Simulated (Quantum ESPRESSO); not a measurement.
# The valence band of TiS2 as photoemission sees it, part 6 of 11

Aim: the valence spectrum of TiS2 from He I to hard X-rays, and which orbitals make each feature.

Quantum ESPRESSO 7.5; DFT, PBE, plane waves, ultrasoft GBRV pseudopotentials, scalar-relativistic (the session's first sound run).

So far. Step 5 (The base run: bands): On this path the gap is indirect, 0.01 eV, with the valence top at Γ and the conduction bottom at L. The least direct gap is 0.43 eV. Step 6 (With a Hubbard U: self-consistent run): At this level the gap is 0.65 eV on the k-mesh of the self-consistent run, which can miss the band edges.

## 7. With a Hubbard U: levels for the DOS

Level of this step: DFT, PBE+U, plane waves, ultrasoft GBRV pseudopotentials, scalar-relativistic (Quantum ESPRESSO).

The levels for the density of states are solved on the fixed potential, without another SCF cycle.

Input file nscf.in:

```
&control
  calculation = 'nscf'
  prefix = 'pes'
  outdir = './tmp'
  pseudo_dir = './pp'
  verbosity = 'high'
/
&system
  ibrav = 0
  nat = 9
  ntyp = 2
  ecutwfc = 40.0
  ecutrho = 200.0
  occupations = 'smearing'
  nbnd = 58
  smearing = 'fd'
  degauss = 0.00367
/
&electrons
  conv_thr = 5.4e-08
  mixing_beta = 0.5
  electron_maxstep = 120
  diago_full_acc = .true.
/
ATOMIC_SPECIES
Ti 47.8670 ti_pbe_v1.4.uspp.F.UPF
S 32.0600 s_pbe_v1.4.uspp.F.UPF
CELL_PARAMETERS angstrom
 3.425741693 0.000000000 0.000000000
 -1.712870846 2.966779333 0.000000000
 0.000000000 0.000000000 18.051764491
ATOMIC_POSITIONS crystal
Ti 0.333333333 0.666666667 0.163140890
Ti 0.333333333 0.666666667 0.837081630
Ti 0.333333333 0.666666667 0.499787610
S 0.000000000 0.000000000 0.422094390
S 0.000000000 0.000000000 0.085594680
S 0.000000000 0.000000000 0.759283810
S 0.666666667 0.333333333 0.240879460
S 0.666666667 0.333333333 0.914682480
S 0.666666667 0.333333333 0.577455040
K_POINTS automatic
18 18 4 0 0 0
HUBBARD (ortho-atomic)
U Ti-3d 4
```

Started as:

```bash
$ OMP_NUM_THREADS=1 mpirun -n 4 pw.x -nk 4 -in nscf.in > nscf.out
```

The log of the run:

```text
[banner, memory and clock lines left out]
Program PWSCF v.7.5 starts

          URL

     Atomic positions and unit cell read from directory:
     ./tmp/pes.save/

     Message from routine setup:
     using ibrav=0 with symmetry is DISCOURAGED, use correct ibrav instead

     G-vector sticks info

     bravais-lattice index     =            0
     lattice parameter (alat)  =       6.4737  a.u.
     unit-cell volume          =    1238.1011 (a.u.)^3
     number of atoms/cell      =            9
     number of atomic types    =            2
     number of electrons       =        72.00
     number of Kohn-Sham states=           58
     kinetic-energy cutoff     =      40.0000  Ry
     charge density cutoff     =     200.0000  Ry
     Exchange-correlation=  SLA  PW   PBX  PBC
                           (   1   4   3   4   0   0   0)
     Hubbard projectors: ortho-atomic
     Hubbard parameters of DFT+U (Dudarev formulation) in eV:
     U(Ti-3d) =  4.0000

     Internal variables: lda_plus_u =T, lda_plus_u_kind = 0

     Internal variables: orbital_resolved =F, hub_pot_fix =F, apply_U = F

     celldm(1)=   6.473714  celldm(2)=   0.000000  celldm(3)=   0.000000
     celldm(4)=   0.000000  celldm(5)=   0.000000  celldm(6)=   0.000000

     crystal axes: (cart. coord. in units of alat)
               a(1) = (   1.000000   0.000000   0.000000 )
               a(2) = (  -0.500000   0.866025   0.000000 )
               a(3) = (   0.000000   0.000000   5.269447 )

     reciprocal axes: (cart. coord. in units 2 pi/alat)
               b(1) = (  1.000000  0.577350 -0.000000 )
               b(2) = (  0.000000  1.154701  0.000000 )
               b(3) = (  0.000000 -0.000000  0.189773 )

     PseudoPot. # 1 for Ti read from file:
     ./pp/ti_pbe_v1.4.uspp.F.UPF
     Pseudo is Ultrasoft + core correction, Zval = 12.0
     Generated by new atomic code, or converted to UPF format
     Using radial grid of  851 points,  6 beta functions with:
                l(1) =   0
                l(2) =   0
                l(3) =   1
                l(4) =   1
                l(5) =   2
                l(6) =   2
     Q(r) pseudized with  6 coefficients,  rinner =    1.000   1.000   1.000
                                                       1.000   1.000

     PseudoPot. # 2 for S  read from file:
     ./pp/s_pbe_v1.4.uspp.F.UPF
     Pseudo is Ultrasoft + core correction, Zval =  6.0
     Generated by new atomic code, or converted to UPF format
     Using radial grid of  907 points,  6 beta functions with:
                l(1) =   0
                l(2) =   0
                l(3) =   1
                l(4) =   1
                l(5) =   2
                l(6) =   2
     Q(r) pseudized with  8 coefficients,  rinner =    1.300   1.300   1.300
                                                       1.300   1.300

     atomic species   valence    mass     pseudopotential
     Ti               12.00    47.86700     Ti( 1.00)
     S                 6.00    32.06000     S ( 1.00)

      6 Sym. Ops. (no inversion) found

                                    s                        frac. trans.

      isym =  1     identity

 cryst.   s( 1) = (     1          0          0      )
                  (     0          1          0      )
                  (     0          0          1      )

 cart.    s( 1) = (  1.0000000  0.0000000  0.0000000 )
                  (  0.0000000  1.0000000  0.0000000 )
                  (  0.0000000  0.0000000  1.0000000 )

      isym =  2     120 deg rotation - cryst. axis [0,0,1]

 cryst.   s( 2) = (     0          1          0      )
                  (    -1         -1          0      )
                  (     0          0          1      )

 cart.    s( 2) = ( -0.5000000 -0.8660254  0.0000000 )
                  (  0.8660254 -0.5000000  0.0000000 )
                  (  0.0000000  0.0000000  1.0000000 )

      isym =  3     120 deg rotation - cryst. axis [0,0,-1]

 cryst.   s( 3) = (    -1         -1          0      )
                  (     1          0          0      )
                  (     0          0          1      )

 cart.    s( 3) = ( -0.5000000  0.8660254  0.0000000 )
                  ( -0.8660254 -0.5000000  0.0000000 )
                  (  0.0000000  0.0000000  1.0000000 )

      isym =  4     inv. 180 deg rotation - cart. axis [1,0,0]

 cryst.   s( 4) = (    -1          0          0      )
                  (     1          1          0      )
                  (     0          0          1      )

 cart.    s( 4) = ( -1.0000000  0.0000000  0.0000000 )
                  (  0.0000000  1.0000000  0.0000000 )
                  (  0.0000000  0.0000000  1.0000000 )

      isym =  5     inv. 180 deg rotation - cryst. axis [0,1,0]

 cryst.   s( 5) = (     1          1          0      )
                  (     0         -1          0      )
                  (     0          0          1      )

 cart.    s( 5) = (  0.5000000  0.8660254  0.0000000 )
                  (  0.8660254 -0.5000000  0.0000000 )
                  (  0.0000000  0.0000000  1.0000000 )

      isym =  6     inv. 180 deg rotation - cryst. axis [1,1,0]

 cryst.   s( 6) = (     0         -1          0      )
                  (    -1          0          0      )
                  (     0          0          1      )

 cart.    s( 6) = (  0.5000000 -0.8660254  0.0000000 )
                  ( -0.8660254 -0.5000000  0.0000000 )
                  (  0.0000000  0.0000000  1.0000000 )

   Cartesian axes

     site n.     atom                  positions (alat units)
         1        Ti     tau(   1) = (  -0.0000000   0.5773503   0.8596623  )
         2        Ti     tau(   2) = (  -0.0000000   0.5773503   4.4109573  )
         3        Ti     tau(   3) = (  -0.0000000   0.5773503   2.6336044  )
         4        S      tau(   4) = (   0.0000000   0.0000000   2.2242040  )
         5        S      tau(   5) = (   0.0000000   0.0000000   0.4510366  )
         6        S      tau(   6) = (   0.0000000   0.0000000   4.0010058  )
         7        S      tau(   7) = (   0.5000000   0.2886751   1.2693016  )
         8        S      tau(   8) = (   0.5000000   0.2886751   4.8198709  )
         9        S      tau(   9) = (   0.5000000   0.2886751   3.0428688  )

   Crystallographic axes

     site n.     atom                  positions (cryst. coord.)
         1        Ti     tau(   1) = (  0.3333333  0.6666667  0.1631409  )
         2        Ti     tau(   2) = (  0.3333333  0.6666667  0.8370816  )
         3        Ti     tau(   3) = (  0.3333333  0.6666667  0.4997876  )
         4        S      tau(   4) = (  0.0000000  0.0000000  0.4220944  )
         5        S      tau(   5) = (  0.0000000  0.0000000  0.0855947  )
[...]
c_bands:  1 eigenvalues not converged

     Computing kpt #:    34  of    35 on this pool

     Computing kpt #:    35  of    35 on this pool

     ethr =  7.50E-11,  avg # of iterations = 70.0

     End of band structure calculation

          k = 0.0000 0.0000 0.0000 (  5361 PWs)   bands (ev):

   -51.6335 -51.6331 -51.6286 -27.8149 -27.8149 -27.8099 -27.7745 -27.7745
   -27.7742 -27.7742 -27.7695 -27.7695  -6.6059  -6.4858  -6.4704  -5.2851
    -5.2420  -5.0476   2.1221   2.7774   2.8578   4.1944   4.1944   4.2084
     4.2084   4.2129   4.2129   5.4235   5.5147   6.7067   7.0169   7.0169
     7.0363   7.0363   7.0855   7.0855   8.1140   8.1140   8.1164   8.1164
     8.1216   8.1216   8.7308   9.0653   9.0821  10.5580  10.5580  10.6558
    10.6558  10.6672  10.6672  13.1111  13.2295  13.2582  13.5710  14.6448
    14.6817  16.4713

     occupation numbers
     1.0000   1.0000   1.0000   1.0000   1.0000   1.0000   1.0000   1.0000
     1.0000   1.0000   1.0000   1.0000   1.0000   1.0000   1.0000   1.0000
     1.0000   1.0000   1.0000   1.0000   1.0000   1.0000   1.0000   1.0000
     1.0000   1.0000   1.0000   1.0000   1.0000   1.0000   0.9994   0.9994
     0.9991   0.9991   0.9975   0.9975   0.0000   0.0000   0.0000   0.0000
     0.0000   0.0000   0.0000   0.0000   0.0000   0.0000   0.0000   0.0000
     0.0000   0.0000   0.0000   0.0000   0.0000   0.0000   0.0000   0.0000
     0.0000   0.0000

          k = 0.0000 0.0000 0.0474 (  5361 PWs)   bands (ev):

   -51.6335 -51.6331 -51.6286 -27.8149 -27.8149 -27.8099 -27.7745 -27.7745
   -27.7742 -27.7742 -27.7695 -27.7695  -6.5975  -6.5216  -6.4420  -5.3241
[...]
14.9934  16.4687

     occupation numbers
[...]
0.0000   0.0000

          k = 0.0000 0.0000-0.0949 (  5348 PWs)   bands (ev):

[...]
15.1326  16.4222

     occupation numbers
[...]
0.0000   0.0000

          k = 0.0000 0.0642 0.0000 (  5357 PWs)   bands (ev):

[...]
14.8282  16.2998

     occupation numbers
[...]
0.0000   0.0000

          k = 0.0000 0.0642 0.0474 (  5350 PWs)   bands (ev):

[...]
15.1411  16.2701

     occupation numbers
[...]
0.0000   0.0000

          k = 0.0000 0.0642-0.0949 (  5338 PWs)   bands (ev):

[...]
15.2710  16.3046

     occupation numbers
[...]
0.0000   0.0000

          k = 0.0000 0.1283 0.0000 (  5319 PWs)   bands (ev):

[...]
15.2289  15.9888

     occupation numbers
[...]
0.0000   0.0000

          k = 0.0000 0.1283 0.0474 (  5329 PWs)   bands (ev):

[...]
occupation numbers
[...]
k = 0.0000 0.1283-0.0949 (  5342 PWs)   bands (ev):

[...]
occupation numbers
[...]
k = 0.0000 0.1925 0.0000 (  5301 PWs)   bands (ev):

[...]
occupation numbers
[...]
k = 0.0000 0.1925 0.0474 (  5327 PWs)   bands (ev):

[...]
occupation numbers
[...]
k = 0.0000 0.1925-0.0949 (  5328 PWs)   bands (ev):

[...]
occupation numbers
[...]
k = 0.0000 0.2566 0.0000 (  5313 PWs)   bands (ev):

[...]
occupation numbers
[...]
k = 0.0000 0.2566 0.0474 (  5310 PWs)   bands (ev):

[...]
occupation numbers
[...]
k = 0.0000 0.2566-0.0949 (  5314 PWs)   bands (ev):

[...]
occupation numbers
[...]
k = 0.0000 0.3208 0.0000 (  5307 PWs)   bands (ev):

[...]
occupation numbers
[...]
k = 0.0000 0.3208 0.0474 (  5303 PWs)   bands (ev):

[...]
k = 0.0000 0.3208-0.0949 (  5296 PWs)   bands (ev):

[...]
k = 0.0000 0.3849 0.0000 (  5287 PWs)   bands (ev):

[...]
k = 0.0000 0.3849 0.0474 (  5292 PWs)   bands (ev):

[...]
k = 0.0000 0.3849-0.0949 (  5294 PWs)   bands (ev):

[...]
k = 0.0000 0.4491 0.0000 (  5270 PWs)   bands (ev):

[...]
k = 0.0000 0.4491 0.0474 (  5281 PWs)   bands (ev):

[...]
k = 0.0000 0.4491-0.0949 (  5268 PWs)   bands (ev):

[...]
k = 0.0000 0.5132-0.0949 (  5256 PWs)   bands (ev):

[...]
k = 0.0000-0.5774 0.0000 (  5238 PWs)   bands (ev):

[...]
k = 0.0000-0.5774 0.0474 (  5262 PWs)   bands (ev):

[...]
k = 0.0000-0.5774-0.0949 (  5256 PWs)   bands (ev):

[...]
k = 0.0556 0.0962-0.0949 (  5326 PWs)   bands (ev):

[...]
k = 0.0556 0.1604-0.0949 (  5332 PWs)   bands (ev):

[...]
k = 0.0556 0.2245-0.0949 (  5320 PWs)   bands (ev):

[...]
k = 0.0556 0.2887-0.0949 (  5314 PWs)   bands (ev):

[...]
k = 0.0556 0.3528-0.0949 (  5298 PWs)   bands (ev):

[...]
k = 0.0556 0.4170-0.0949 (  5280 PWs)   bands (ev):

[...]
k = 0.0556 0.4811-0.0949 (  5260 PWs)   bands (ev):

[...]
k = 0.0556 0.5453-0.0949 (  5264 PWs)   bands (ev):

[...]
[... cut ...]
0
[...]
k = 0.1111 0.1925-0.0949 (  5334 PWs)   bands (ev):

[...]
k = 0.1111 0.2566-0.0949 (  5322 PWs)   bands (ev):

[...]
k = 0.1111 0.3208 0.0000 (  5308 PWs)   bands (ev):

[...]
k = 0.1111 0.3208 0.0474 (  5308 PWs)   bands (ev):

[...]
k = 0.1111 0.3208-0.0949 (  5304 PWs)   bands (ev):

[...]
k = 0.1111 0.3849 0.0000 (  5300 PWs)   bands (ev):

[...]
occupation numbers
[...]
k = 0.1111 0.3849 0.0474 (  5290 PWs)   bands (ev):

[...]
occupation numbers
[...]
k = 0.1111 0.3849-0.0949 (  5290 PWs)   bands (ev):

[...]
occupation numbers
[...]
k = 0.1111 0.4491 0.0000 (  5281 PWs)   bands (ev):

[...]
occupation numbers
[...]
0.0000   0.0000

          k = 0.1111 0.4491 0.0474 (  5280 PWs)   bands (ev):

[...]
15.0768  15.3707

     occupation numbers
[...]
0.0000   0.0000

          k = 0.1111 0.4491-0.0949 (  5262 PWs)   bands (ev):

[...]
15.0999  15.4173

     occupation numbers
[...]
0.0000   0.0000

          k = 0.1111 0.5132 0.0000 (  5270 PWs)   bands (ev):

[...]
14.5578  15.2595

     occupation numbers
[...]
0.0000   0.0000

          k = 0.1111 0.5132 0.0474 (  5262 PWs)   bands (ev):

[...]
-4.7916  -4.7902   2.0814   2.1346   2.1446   2.8034   2.9766   3.1242
     4.1520   4.1699   4.2110   4.2470   4.3877   4.4667   4.9419   4.9715
     5.0910   5.1102   5.1629   5.5361   8.1030   8.2296   8.2433   9.0549
     9.0673   9.0945   9.4291   9.4481   9.4895  10.2056  10.2279  10.2831
    10.5867  10.7618  10.8199  13.3564  13.4677  14.0399  14.1198  14.4648
    14.7440  15.2858

     occupation numbers
     1.0000   1.0000   1.0000   1.0000   1.0000   1.0000   1.0000   1.0000
     1.0000   1.0000   1.0000   1.0000   1.0000   1.0000   1.0000   1.0000
     1.0000   1.0000   1.0000   1.0000   1.0000   1.0000   1.0000   1.0000
     1.0000   1.0000   1.0000   1.0000   1.0000   1.0000
```

Elapsed: 5.6 min, on 4 MPI ranks of Arm Neoverse V1, shared host.

This step gave:

| Property | Result |
| --- | --- |
| Fermi energy | 7.384 eV |

(Continued in part 7 of 11.)

[Logs are printed without paths, hosts, clocks, repeated set-up lines and the standing remarks that a program may print on its own settings, such as how far it seeks lower states.]

[Hosts, paths, dates, database ids (printed as entryN), source tags and the programs' standing remarks are cut or masked in the printed files.]

[Maps of the electrostatic potential energy from the unnamed code leave out the sawtooth potential of an applied field or a dipole correction, so their vacuum need not be flat; work functions include it.]

[Peak lists hold at most the 14 tallest peaks of each spectrum; further lines can be left out.]
